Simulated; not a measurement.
# GeS (Pnma): a band-gap study from PBE to G0W0 at the band limit, part 2 of 2

The study climbs from cheap functionals to G0W0 on GeS (Pnma) and then asks what each convergence step is worth.

Density functionals, hybrids, G0W0, plane waves, PAW. Known limits of the many-body steps: not at the basis limit; no spin-orbit coupling; coarse k mesh.

So far. Step 11 (G0W0, 2×4×4 mesh, 1055 empty bands, screening to 200 eV): Against the run with 2×4×4 mesh, 490 empty bands, screening to 120 eV, the gap moves by +0.07 eV. Step 12 (G0W0@HSE06, 2×4×4 mesh, 1055 empty bands, screening to …): Against the run with 2×4×4 mesh, 1055 empty bands, screening to 200 eV on PBE, the gap moves by +0.26 eV, while the start moved by +0.58 eV.

In doubt: masses and optical values from hybrid runs of this build are listed as unsure (steps 12, 15), which bears on the screening that GW takes from such a start.

## 13. G0W0@PBE, 2×4×4 mesh, 1055 empty bands, screening to 200 eV, plasmon pole

A plasmon pole stands in for the full frequency dependence of the screening; this run shows what that costs in accuracy.

This step: G0W0 on PBE, plane waves, PAW.

Input file input.yaml:

```yaml
crystal:
  lattice:
    - [10.481, 0.0, 0.0]
    - [0.0, 3.646, 0.0]
    - [0.0, 0.0, 4.299]
  atoms:
    - { symbol: Ge, position: [0.1221, 0.25, 0.1277] }
    - { symbol: Ge, position: [0.3779, 0.75, 0.6277] }
    - { symbol: Ge, position: [0.6221, 0.25, 0.3723] }
    - { symbol: Ge, position: [0.8779, 0.75, 0.8723] }
    - { symbol: S, position: [0.8495, 0.25, 0.5023] }
    - { symbol: S, position: [0.6505, 0.75, 0.0023] }
    - { symbol: S, position: [0.3495, 0.25, 0.9977] }
    - { symbol: S, position: [0.1505, 0.75, 0.4977] }
kpoints:
  mp_grid: { grid: [2, 4, 4] }
hamiltonian:
  xc: pbe
scf:
  occupations: { method: fixed }
gw:
  n_empty_bands: 1055
  ecut_chi: 200.0
  qp_bands: [v2, c2]
  qp_kpoints: band_edges
  screening: { model: godby_needs }
```

Started as:

```sh
$ dft run input.yaml --threads 2 --pin off --max-ram 92160MiB --backend cuda --events-out ev --progress --plain --runs-dir out --devices 1 --max-vram 13GiB  # rebuilt from the run's record
```

Run time: 87 s. Hardware: 1 × NVIDIA H100 80GB HBM3 (shared by 6 runs) with 2 threads of AMD EPYC 7R13 (Zen 3), shared host; peak memory 5.9 GiB; 2.4 min of CPU time.

This step gave:

* bands summed: 1095
* plasmon-pole fit frequency: 25.91 eV
* RPA ε∞ on this mesh (eigenvalues): 11.05, 11.57, 16.02
* plane waves in the screening matrix: 1057
* G0W0 gap on the mesh: 1.569 eV
* k of the valence top: 0, 0, 0
* k of the conduction bottom: 0, 0, 0
* starting gap on the mesh: 1.127 eV
* least direct G0W0 gap on the computed points: 1.569 eV

Against the run with 2×4×4 mesh, 1055 empty bands, screening to 200 eV, the gap moves by −0.03 eV.

## 14. G0W0@PBE, 2×4×4 mesh, 1563 empty bands, screening to 260 eV, hard PAW files

Other atomic data (hard PAW) test the pseudisation: the cutoff goes from 420 to 820 eV, with the same valence electrons. Bands and screening cutoff change too, so the step is no clean test of the files.

input.yaml: that of step 13 with these lines changed.

```diff
@@ -18,2 +18,3 @@
   xc: pbe
+  pseudopotentials: { kind: paw, source: dft }
 scf:
@@ -21,6 +22,6 @@
 gw:
-  n_empty_bands: 1055
-  ecut_chi: 200.0
+  n_empty_bands: 1563
+  ecut_chi: 260.0
   qp_bands: [v2, c2]
   qp_kpoints: band_edges
-  screening: { model: godby_needs }
+  screening: { model: contour_deformation }
```

Run time: 3.4 min. Hardware: 1 × NVIDIA H100 80GB HBM3 (shared by 6 runs) with 2 threads; peak memory 12 GiB.

Numbers from this step:

| Item | Value |
| --- | --- |
| bands summed | 1603 |
| RPA ε∞ on this mesh (eigenvalues) | 11.05, 11.58, 16.02 |
| plane waves in the screening matrix | 1573 |
| G0W0 gap on the mesh | 1.612 eV |
| k of the valence top | 0, 0, 0 |
| k of the conduction bottom | 0, 0, 0 |
| starting gap on the mesh | 1.127 eV |
| least direct G0W0 gap on the computed points | 1.612 eV |

Against the run with 2×4×4 mesh, 1055 empty bands, screening to 200 eV, the gap moves by +0.013 eV.

## 15. G0W0@PBE0, 2×4×4 mesh, 1055 empty bands, screening to 200 eV

This step: G0W0 on PBE0, plane waves, PAW.

input.yaml: that of step 14 with these lines changed.

```diff
@@ -17,4 +17,3 @@
 hamiltonian:
-  xc: pbe
-  pseudopotentials: { kind: paw, source: dft }
+  xc: pbe0
 scf:
@@ -22,4 +21,4 @@
 gw:
-  n_empty_bands: 1563
-  ecut_chi: 260.0
+  n_empty_bands: 1055
+  ecut_chi: 200.0
   qp_bands: [v2, c2]
```

The job ended after 4.6 min (1 × NVIDIA H100 80GB HBM3 (shared by 6 runs) with 2 threads; peak memory 5.5 GiB; 5.9 min of CPU time).

This step gave:

| Property | Result |
| --- | --- |
| bands summed | 1095 |
| RPA ε∞ on this mesh (eigenvalues) | 7.583, 7.963, 9.205 |
| plane waves in the screening matrix | 1057 |
| G0W0 gap on the mesh | 2.022 eV |
| k of the valence top | 0, 0, 0 |
| k of the conduction bottom | 0, 0, 0 |
| starting gap on the mesh | 2.384 eV |
| least direct G0W0 gap on the computed points | 2.022 eV |

Against the run with 2×4×4 mesh, 1055 empty bands, screening to 200 eV on HSE06, the gap moves by +0.16 eV, while the start moved by +0.67 eV.

## 16. The ladder

Times are wall times on 1 × NVIDIA H100 80GB HBM3 (shared by 6 runs) with 2 threads of AMD EPYC 7R13 (Zen 3), shared host, good to a factor of about two. G0W0 rows are gaps on the mesh, lowered by the amount that the mesh misses the start's edges, a rough step that assumes the same correction there.

```
                                    level  gap (eV)  least direct gap (eV)     time
                                      PBE      1.12                   1.13    7.4 s
                                      LDA      1.04                   1.04    3.8 s
                                   PBEsol      1.05                   1.05    6.6 s
                                  PBE+SOC      1.12                   1.12    8.3 s
                                    HSE06      1.67                   1.71     29 s
                                     PBE0      2.30                   2.38     36 s
               G0W0@PBE (173 empty bands)      1.42                      -     14 s
               G0W0@PBE (490 empty bands)      1.52                      -     30 s
              G0W0@PBE (1055 empty bands)      1.60                      -     69 s
            G0W0@HSE06 (1055 empty bands)      1.82                      -  4.4 min
G0W0@PBE (1055 empty bands, plasmon pole)      1.57                      -     87 s
    G0W0@PBE (1563 empty bands, hard PAW)      1.61                      -  3.4 min
             G0W0@PBE0 (1055 empty bands)      1.94                      -  4.6 min
```

## 17. Adding up the best estimate

```
                                                                   term      eV  running total (eV)
                                             G0W0 on the mesh, top rung   1.600               1.600
to the limit, by a line in one over the bands through the two top rungs  +0.067               1.667
                                            spin-orbit change, from PBE  −0.005               1.662
```

Changes that are not added in, each against a run with equal bands and cutoff:

```
                                 change     eV
                            start HSE06  +0.26
plasmon pole in place of full frequency  −0.03
                             start PBE0  +0.42
```

## 18. What came out

| Property | Result |
| --- | --- |
| PBE gap | 1.12 eV, indirect (only 4 meV under the direct gap) |
| HSE06 | 1.67 eV |
| PBE0 | 2.30 eV |
| G0W0, top rung on the mesh | 1.60 eV |
| best estimate, G0W0@PBE with spin-orbit change | 1.66 eV |
| GW settings of the top rung | 2×4×4 mesh, 1055 empty bands, screening to 200 eV |
| known limits | one-shot GW, static lattice; one k mesh, untested; coarse k mesh |

In words: The best estimate for G0W0@PBE is 1.66 eV, indirect (only 3 meV under the direct gap) by PBE+SOC, against 1.12 eV at the start (both with spin-orbit coupling). The pair of rungs below gives a limit −0.06 eV away. On hard PAW files with 1603 bands the gap on the mesh is 1.61 eV, against a limit of 1.67 eV on default PAW files; that run is itself short of its own limit, so the pair doesn't isolate the files. Of the changes left open the largest, +0.42 eV, comes from starting at PBE0. Among the functionals HSE06 comes nearest: +0.003 eV from the estimate. That ranking leans on the start chosen for G0W0. The RPA ε∞ on the GW mesh averages 12.9 against 13.2 from perturbation theory, which takes a denser mesh of its own and holds the xc response as well. All runs took 18 min, 86 % of it in G0W0. Against experiment, by the best estimate: the direct gap of 1.66 eV lies −0.12 eV from the measured 1.78 eV (exciton, 5 K, 2021); the direct gap of 1.66 eV lies −0.12 eV from the measured 1.778 eV (exciton, 0 K, encapsulated, 2023). An exciton line or allowed optical edge lies below the quasiparticle gap by the binding energy; a forbidden edge can push the onset above it. The calculation has static nuclei and no excitons; a measured gap holds zero-point and thermal motion, which mostly lowers it. The 2×4×4 mesh is coarse for this cell (its supercell is 15 Å along the shortest edge). The RPA ε∞ on it, from the PBE start, is 11.05, 11.57 and 16.02; such meshes misread the long-range screening, most where the gap is narrow.

[Paths, hosts, dates, memory and timing lines, banners, echoed tables and standing remarks are left out of the program output.]

[Logs are printed without paths, hosts, clocks, repeated set-up lines and the standing remarks that a program may print on its own settings, such as how far it seeks lower states.]

[Runs of the session that timed out or met a known fault of the program may be left out.]

[Cells called generated may have been cut or substituted from an entry of the Crystallography Open Database or the Materials Project.]

[Hosts, paths, dates, database ids (printed as entryN), source tags and the programs' standing remarks are cut or masked in the printed files.]
